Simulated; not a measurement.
**EuZn2Ge2: which magnetic order is lowest**

Does EuZn2Ge2 prefer parallel or opposed moments?

Program: an electronic-structure code. Level of theory: LDA with U = 6 eV on Eu f; plane-wave spin-polarised DFT, collinear, default PAW files, self-consistent single point. Results are calculated unless marked as measured.

## (1) Starting point

It takes space group I4/mmm (No. 139, tetragonal). Conventional cell: a = 4.298 Å, b = 4.298 Å, c = 10.610 Å, α = 90.00°, β = 90.00°, γ = 90.00°. Eu has 8 Ge at 3.29 Å and 8 Zn at 3.41 Å nearest. Nearest to Zn lie 4 Ge at 2.56 Å and 4 Zn at 3.04 Å and 4 Eu at 3.41 Å. Nearest to Ge lie 1 Ge at 2.52 Å and 4 Zn at 2.56 Å and 4 Eu at 3.29 Å. Farther neighbours are not listed.

## (2) Start 1: ferro +

The first start has every moment pointing the same way.

File input.yaml:

```yaml
crystal:
  lattice:
    - [-2.1492312549, 2.1492312549, 5.3051807397]
    - [2.1492312549, -2.1492312549, 5.3051807397]
    - [2.1492312549, 2.1492312549, -5.3051807397]
  atoms:
    - { symbol: Eu, position: [0.0, 0.0, 0.0], spin: 7.0 }
    - { symbol: Zn, position: [0.25, 0.75, 0.5] }
    - { symbol: Zn, position: [0.75, 0.25, 0.5] }
    - { symbol: Ge, position: [0.61866134, 0.61866134, 0.0] }
    - { symbol: Ge, position: [0.38133866, 0.38133866, 0.0] }
magnetization:
  spin_polarized: true
kpoints:
  mp_grid: { grid: [12, 12, 12] }
hamiltonian:
  xc: lda
  hubbard:
    sites: [{ species: Eu, l: f, u_eff: 6.0 }]
    projectors: ortho-atomic
scf:
  occupations: { method: fermi_dirac, width: 0.05 }
  lower_state_search: "off"
checkpoint:
  write: ground.run
  compress: false
  write_wavefunctions: false
  write_every: 100000
```

On the command line:

```sh
$ dft run input.yaml --threads 4 --pin off --max-ram 8192MiB --backend cpu --events-out ev --progress --plain --runs-dir out
```

Numbers of over 12 decimals in the logs are rounded to 6 here.

What it wrote:

```text
basis.fft_grid_basis auto: the FFT boxes are laid along the combinations [[1, 0, 1], [0, 1, 1], [0, 0, 1]] of the cell's own vectors, 4.298, 4.298 and 6.114 Å long. The dense box has 30×30×45 points. Along the cell's own vectors, as sized, it would have 45×45×45, 2.25 times as many. Of the 16 symmetry operations that the crystal satisfies within crystal.symmetry.tolerance (time reversal apart; of a slab, those that k [...]
Engine: dft, x86_64-unknown-linux-gnu
Pseudopotentials: kind: paw
Pseudopotential: Eu, paw, valence charge 17, recommended cutoff 420 eV (normal), Eu.paw
Pseudopotential: Zn, paw, valence charge 12, recommended cutoff 420 eV (normal), Zn.paw
Pseudopotential: Ge, paw, valence charge 14, recommended cutoff 420 eV (normal), Ge.paw
Functional definition: SPW92
  exchange = slater_x
  correlation = pw_c
Crystal: 5 atoms, lattice volume = 98.023 Å³
Basis set: ecut = 420 eV, 1897 PW (Γ), FFT grids on a1+a3, a2+a3, a3
Bands: 46, of which v1, the nominal top of the filled ones, is band 35 counted from 1 (34 counted from 0)
Symmetry: 16 space group operations
Space group: I4/mmm (ITA 139), of the structure as read, at distance tolerance 4.6e-5 Å
Magnetic group: BNS 139.531 (UNI 1191), of the structure as read, at distance tolerance 4.6e-5 Å
k-points: 163 of 1728
Non-local potential: Eu, projectors of the file, l = 0: 3, l = 1: 2, l = 2: 2, l = 3: 3
Non-local potential: Zn, projectors of the file, l = 0: 2, l = 1: 2, l = 2: 3, l = 3: 1
Non-local potential: Ge, projectors of the file, l = 0: 2, l = 1: 2, l = 2: 3, l = 3: 1
PAW form: soft (Blöchl's): semilocal exchange-correlation on the pseudo side does not see the compensation charge
PAW frozen core: Eu, regenerated for the run's functional, and the local potential with it (the file was generated under x = pbe(κ = 0.804, μ = 0.219515), c = pbe(β = 0.066725))
PAW frozen core: Zn, regenerated for the run's functional, and the local potential with it (the file was generated under x = pbe(κ = 0.804, μ = 0.219515), c = pbe(β = 0.066725))
PAW frozen core: Ge, regenerated for the run's functional, and the local potential with it (the file was generated under x = pbe(κ = 0.804, μ = 0.219515), c = pbe(β = 0.066725))
PAW one-centre angular grid: Eu, 590 points (default); XC on 64 Gauss nodes
PAW one-centre angular grid: Zn, 590 points (default); XC on 64 Gauss nodes
PAW one-centre angular grid: Ge, 590 points (default); XC on 64 Gauss nodes
Initial density: superposition of atomic densities (chi_scale 0.1, normalization cell)
Starting moments: Σ|m| = 7 μB on 1 of 5 sites
Initial wavefunctions: pseudopotential atomic-orbital guess
Functional: x = slater, c = lda
SCF iter   1: F=—  HF=-23490.920540 eV  |F-HF|=—  |Δ(HF+E_count)|=         —  Δρ=2.11e-1 (↑2.11e-1 ↓1.58e-1)  dr2=6.80e0  dr2_m=2.99e1  M=7.377 μB ∫|m|=7.533 μB  β_m=1.00  ethr=3.10e-3  ⟨swp⟩=6.3  Hψ=59291  notcnv=0  defer=6
preconditioner: auto → Kerker (q_TF=auto, 2.573 Å⁻¹)  [metal: Δε(μ)=0.005 eV  Ē_g=15.525 eV  σ=0.050 eV  W_gap=0.02  n_scr=32 (ndim 8)  ℏωp=30.7 eV  f_vac=0.000  D(μ)=1.58/eV (n_scr^D=10)]
spin=Collinear: Kerker preconditioning applied to the charge; magnetization (m = ρ↑ − ρ↓) channel mixes plain (no charge-response kernel on spin).
SCF iter   2: F=—  HF=-23483.167120 eV  |F-HF|=—  |Δ(HF+E_count)|=    7.75e0  Δρ=3.96e-2 (↑3.96e-2 ↓1.78e-2)  dr2=2.02e0  dr2_m=5.59e-1  M=7.189 μB ∫|m|=7.326 μB  β_m=1.00  ethr=3.10e-3  ⟨swp⟩=3.1  Hψ=38214  notcnv=0  defer=1446
SCF iter   3: F=—  HF=-23485.878909 eV  |F-HF|=—  |Δ(HF+E_count)|=    2.71e0  Δρ=1.06e-2 (↑1.06e-2 ↓7.37e-3)  dr2=5.90e-1  dr2_m=9.78e-3  M=7.117 μB ∫|m|=7.236 μB  β_m=1.00  ethr=2.92e-3  ⟨swp⟩=2.7  Hψ=24842  notcnv=0  defer=1349
SCF iter   4: F=—  HF=-23488.370818 eV  |F-HF|=—  |Δ(HF+E_count)|=    2.49e0  Δρ=8.78e-3 (↑8.78e-3 ↓2.94e-3)  dr2=4.82e-2  dr2_m=2.03e-2  M=7.070 μB ∫|m|=7.186 μB  β_m=0.30  ethr=8.55e-4  ⟨swp⟩=3.6  Hψ=31271  notcnv=0  defer=1351
SCF iter   5: F=—  HF=-23490.278364 eV  |F-HF|=—  |Δ(HF+E_count)|=    1.91e0  Δρ=4.45e-3 (↑1.91e-3 ↓4.45e-3)  dr2=2.85e-2  dr2_m=3.77e-3  M=7.080 μB ∫|m|=7.191 μB  β_m=1.00  ethr=6.99e-5  ⟨swp⟩=3.0  Hψ=31320  notcnv=0  defer=1296
SCF iter   6: F=—  HF=-23490.911022 eV  |F-HF|=—  |Δ(HF+E_count)|=   6.33e-1  Δρ=2.26e-3 (↑2.18e-3 ↓2.26e-3)  dr2=1.29e-2  dr2_m=8.32e-4  M=7.072 μB ∫|m|=7.180 μB  β_m=1.00  ethr=4.14e-5  ⟨swp⟩=2.5  Hψ=28137  notcnv=0  defer=1296
SCF iter   7: F=—  HF=-23491.202514 eV  |F-HF|=—  |Δ(HF+E_count)|=   2.91e-1  Δρ=9.30e-3 (↑9.30e-3 ↓7.63e-4)  dr2=7.71e-2  dr2_m=1.75e-2  M=7.050 μB ∫|m|=7.156 μB  β_m=0.30  ethr=1.87e-5  ⟨swp⟩=3.1  Hψ=32296  notcnv=0  defer=1296
SCF iter   8: F=—  HF=-23491.270716 eV  |F-HF|=—  |Δ(HF+E_count)|=   6.82e-2  Δρ=6.91e-4 (↑6.91e-4 ↓5.53e-4)  dr2=3.87e-4  dr2_m=1.95e-4  M=7.072 μB ∫|m|=7.177 μB  β_m=1.00  ethr=1.87e-5  ⟨swp⟩=3.0  Hψ=29745  notcnv=0  defer=1296
SCF iter   9: F=—  HF=-23491.326313 eV  |F-HF|=—  |Δ(HF+E_count)|=   5.56e-2  Δρ=1.33e-3 (↑1.33e-3 ↓4.64e-4)  dr2=1.59e-3  dr2_m=4.09e-4  M=7.069 μB ∫|m|=7.174 μB  β_m=0.30  ethr=5.61e-7  ⟨swp⟩=2.9  Hψ=31103  notcnv=0  defer=1296
SCF iter  10: F=—  HF=-23491.351933 eV  |F-HF|=—  |Δ(HF+E_count)|=   2.56e-2  Δρ=3.79e-4 (↑2.27e-4 ↓3.79e-4)  dr2=1.72e-4  dr2_m=3.72e-5  M=7.072 μB ∫|m|=7.176 μB  β_m=1.00  ethr=5.61e-7  ⟨swp⟩=2.2  Hψ=26263  notcnv=0  defer=1296
SCF iter  11: F=—  HF=-23491.365567 eV  |F-HF|=—  |Δ(HF+E_count)|=   1.36e-2  Δρ=5.06e-4 (↑5.06e-4 ↓9.61e-5)  dr2=1.39e-4  dr2_m=7.72e-5  M=7.071 μB ∫|m|=7.175 μB  β_m=0.30  ethr=2.50e-7  ⟨swp⟩=2.0  Hψ=26387  notcnv=0  defer=1296
SCF iter  12: F=—  HF=-23491.371896 eV  |F-HF|=—  |Δ(HF+E_count)|=   6.33e-3  Δρ=1.45e-4 (↑1.41e-4 ↓1.45e-4)  dr2=1.61e-6  dr2_m=1.77e-5  M=7.072 μB ∫|m|=7.175 μB  β_m=0.30  ethr=2.01e-7  ⟨swp⟩=2.0  Hψ=24872  notcnv=0  defer=1296
Mixer restart at iter 12: flushing history
spin-set hold released at iteration 12 (settled: charge residual and site-moment steps within their bounds): the magnetisation degrees of freedom join the quasi-Newton model from the next iteration; the mixer history was flushed
SCF iter  13: F=—  HF=-23491.375169 eV  |F-HF|=—  |Δ(HF+E_count)|=   3.27e-3  Δρ=1.61e-4 (↑1.06e-4 ↓1.61e-4)  dr2=6.23e-6  dr2_m=1.51e-5  M=7.072 μB ∫|m|=7.175 μB  β_m=0.65  ethr=2.33e-9  ⟨swp⟩=3.5  Hψ=37689  notcnv=0  defer=1296
SCF iter  14: F=—  HF=-23491.378509 eV  |F-HF|=—  |Δ(HF+E_count)|=   3.34e-3  Δρ=2.79e-4 (↑2.79e-4 ↓6.42e-5)  dr2=3.61e-5  dr2_m=2.61e-5  M=7.071 μB ∫|m|=7.174 μB  β_m=0.55  ethr=2.33e-9  ⟨swp⟩=3.2  Hψ=37117  notcnv=0  defer=1296
SCF iter  15: F=—  HF=-23491.378490 eV  |F-HF|=—  |Δ(HF+E_count)|=   1.88e-5  Δρ=6.64e-5 (↑6.64e-5 ↓5.37e-5)  dr2=2.18e-7  dr2_m=3.21e-6  M=7.071 μB ∫|m|=7.174 μB  β_m=0.76  ethr=2.33e-9  ⟨swp⟩=2.5  Hψ=26571  notcnv=0  defer=1296
SCF iter  16: F=—  HF=-23491.378492 eV  |F-HF|=—  |Δ(HF+E_count)|=   2.32e-6  Δρ=3.32e-5 (↑3.32e-5 ↓1.09e-5)  dr2=4.81e-7  dr2_m=4.09e-7  M=7.071 μB ∫|m|=7.174 μB  β_m=0.88  ethr=1.45e-10  ⟨swp⟩=12.7  Hψ=70718  notcnv=0
SCF iter  17: F=-23491.378492 eV  HF=-23491.378492 eV  |F-HF|=1.18e-7  |Δ(HF+E_count)|=   3.82e-8  Δρ=5.33e-6 (↑5.33e-6 ↓5.27e-6)  dr2=5.67e-8  dr2_m=1.02e-10  M=7.071 μB ∫|m|=7.174 μB  ethr=1.45e-10  ⟨swp⟩=1.5  Hψ=45301  notcnv=0
SCF 1 converged in 17 iterations: F = -23491.378492 eV  dr2 = 5.67e-8
  greatest PAW one-centre occupation: 1.000 electrons in one spin orbital (limit 2), on the Eu atom at site 0 (counted from 0), in its partial waves of l = 0
SCF converged after 17 iterations
Magnetization: 7.0715 μB (38.0357 up, 30.9643 down)
Absolute magnetization: 7.1776 μB (∫|ρ↑−ρ↓|, with the PAW one-centre terms)
Spin contamination: 0.0415 ħ² per cell (⟨S²⟩ above its minimum at these occupations)
Per-site moments (μB) at R_I (Å): [(6.933808, 1.357092), (-0.00477007, 1.056610), (-0.00477007, 1.056610), (-0.010451, 1.038708), (-0.010451, 1.038708)]
Free energy (F): -23491.378492 eV
Harris-Foulkes:  -23491.378492 eV  (|F-HF|=1.18e-7)
Internal energy: -23491.364345 eV  (E = F + TS)
E sigma→0 (E₀):  -23491.371418 eV
Entropy (-TS):   -0.014147 eV (-2.829 meV/atom)
Fermi energy:    11.527940 eV
--- Per-component energies (eV) ---
  E_band       = -127.318216
  E_kinetic    = 839.512396
  E_local      = -9466.213106  (includes V_loc(G=0)·N_el)
  E_nonlocal   = 2556.401346
  E_hartree    = 4028.529403
  E_xc         = -599.172593
  E_vxc        = -442.325747  (∫ρ·V_xc dr)
  E_hubbard    = 0.197733  (on-site DFT+U / exact-exchange correction)
  E_vhub       = -20.466882  (the Hubbard potential's part of the band-sum identity)
  E_paw        = -13581.224596  (= ΣΔE_a)
  E_vpaw       = -1651.306570  (= ΣTr[D̂ρ^β])
  E_aug_tail   = -0.000164  (compensation charges beyond the density's cutoff)
  E_ewald      = -7277.460588
  E_core_change = 8.065824  (= ΣΔE_core)
  E_smearing   = -0.014147  (= −TS)
  E_closure    = 0.000000  (closes the sum)
  Σ components = -23491.378492   (vs F -23491.378492, Δ=0.00e0)
Occupation matrices written to <dir>
```

It took 33 s on 4 threads of Intel Xeon Platinum 8488C (Sapphire Rapids), shared host; peak memory 1.5 GiB; 2 min of CPU time.

Site moment by atom:

```tsv
atom	site moment (μB)
Eu1	6.93
Zn2	0.00
Zn3	0.00
Ge4	-0.01
Ge5	-0.01
```

The run ends ferromagnetic, with moments up to 6.93 μB.

## (3) Order 2, typed as antiferro q=(0,0,1/2) +−

Wavevectors q are in fractions of the reciprocal vectors of the first cell as typed.

Opposed moments come next; the k mesh has the same density, so that energies compare.

This order needs a doubled cell of 10 atoms.

input.yaml, the sections that differ from step 2:

```yaml
crystal:
  lattice:
    - [-2.1492312549, 2.1492312549, 5.3051807397]
    - [2.1492312549, -2.1492312549, 5.3051807397]
    - [4.2984625098, 4.2984625098, -10.6103614794]
  atoms:
    - { symbol: Eu, position: [0.0, 0.0, 0.0], spin: 7.0 }
    - { symbol: Eu, position: [0.0, 0.0, 0.5], spin: -7.0 }
    - { symbol: Zn, position: [0.25, 0.75, 0.25] }
    - { symbol: Zn, position: [0.25, 0.75, 0.75] }
    - { symbol: Zn, position: [0.75, 0.25, 0.25] }
    - { symbol: Zn, position: [0.75, 0.25, 0.75] }
    - { symbol: Ge, position: [0.61866134, 0.61866134, 0.0] }
    - { symbol: Ge, position: [0.61866134, 0.61866134, 0.5] }
    - { symbol: Ge, position: [0.38133866, 0.38133866, 0.0] }
    - { symbol: Ge, position: [0.38133866, 0.38133866, 0.5] }
kpoints:
  mp_grid: { grid: [12, 12, 6] }
output:
  write_density: true
  write_potential: true
  elf: true
  volumetric_format: npy
# magnetization, hamiltonian, scf, checkpoint: as in step 2
```

What it wrote:

```text
[...]
Crystal: 10 atoms, lattice volume = 196.045 Å³
Basis set: ecut = 420 eV, 3827 PW (Γ)
Bands: 92, of which v1, the nominal top of the filled ones, is band 69 counted from 1 (68 counted from 0)
Symmetry: 8 space group operations
[...]
k-points: 154 of 864
[...]
Starting moments: Σ|m| = 14 μB on 2 of 10 sites
Starting magnetic order: antiferromagnet; a translation exchanges its spin sublattices: spin-degenerate at every k-point
[...]
SCF iter   1: F=—  HF=-46981.893612 eV  |F-HF|=—  |Δ(HF+E_count)|=         —  Δρ=1.87e-1 (↑1.87e-1 ↓1.87e-1)  dr2=1.36e1  dr2_m=5.99e1  M=0.000 μB ∫|m|=14.890 μB  β_m=1.00  ethr=3.10e-3  ⟨swp⟩=6.0  Hψ=55518  notcnv=0  defer=130
[...]
SCF iter  18: F=-46982.748271 eV  HF=-46982.748271 eV  |F-HF|=4.75e-9  |Δ(HF+E_count)|=   7.37e-8  Δρ=9.62e-7 (↑9.62e-7 ↓9.62e-7)  dr2=8.24e-9  dr2_m=6.22e-10  M=0.000 μB ∫|m|=14.240 μB  ethr=7.25e-11  ⟨swp⟩=14.2  Hψ=68339  notcnv=0
SCF 1 converged in 18 iterations: F = -46982.748271 eV  dr2 = 8.24e-9
[...]
SCF converged after 18 iterations
Magnetization: 0.0000 μB (69.0000 up, 69.0000 down)
Absolute magnetization: 14.2448 μB (∫|ρ↑−ρ↓|, with the PAW one-centre terms)
[...]
Per-site moments (μB) at R_I (Å): [(6.926399, 1.357092), (-6.926399, 1.357092), (1.597441260904335e-16, 1.056610), (-5.118316139816957e-16, 1.056610), (2.2691247163324334e-16, 1.056610), (-6.589181505292259e-16, 1.056610), (0.000813122, 1.038708), (-0.000813122, 1.038708), (0.000813122, 1.038708), (-0.000813122, 1.038708)]
Free energy (F): -46982.748271 eV
[...]
Internal energy: -46982.719609 eV  (E = F + TS)
E sigma→0 (E₀):  -46982.733940 eV
Entropy (-TS):   -0.028662 eV (-2.866 meV/atom)
Fermi energy:    11.538441 eV
[...]
--- Band table (eV; the first three rows and the last of 308) ---
  k-point 0 ↑: bands = [... 65 lower, 9.3604, 9.3994, 11.2507, 11.2815, 11.3417, 11.3445, 12.0160, 13.2796, ... 19 higher]
  k-point 1 ↑: bands = [... 65 lower, 9.3895, 9.4177, 10.4868, 10.6768, 12.0214, 12.2882, 12.3230, 13.0517, ... 19 higher]
  k-point 2 ↑: bands = [... 65 lower, 9.3933, 9.4787, 9.8283, 9.8537, 12.8607, 13.1191, 13.4344, 13.4929, ... 19 higher]
  k-point 153 ↓: bands = [... 65 lower, 9.7730, 9.9080, 10.2365, 10.5252, 12.0772, 12.2961, 12.7237, 13.1464, ... 19 higher]
Occupation matrices written to <dir>
```

It took 68 s on 4 threads; peak memory 4 GiB; 4.4 min of CPU time.

Site moment by atom:

```tsv
atom	site moment (μB)
Eu1	6.93
Eu2	-6.93
Zn3	0.00
Zn4	0.00
Zn5	0.00
Zn6	0.00
Ge7	0.00
Ge8	0.00
Ge9	0.00
Ge10	0.00
```

The run ends antiferromagnetic, with moments up to 6.93 μB, 0.871 meV an atom above the first run in free energy.

(Continued in part 2 of 2.)

[Logs and program files are shortened in this print: banners, set-up blocks, solver, clock and traceback lines can be left out without a mark of their own.]

[Logs are printed without paths, hosts, clocks, repeated set-up lines and the standing remarks that a program may print on its own settings, such as how far it seeks lower states.]

[Hosts, paths, dates, database ids (printed as entryN), source tags and the programs' standing remarks are cut or masked in the printed files.]

[Where a cell is said to come from a database of computed structures, the database is the Materials Project.]
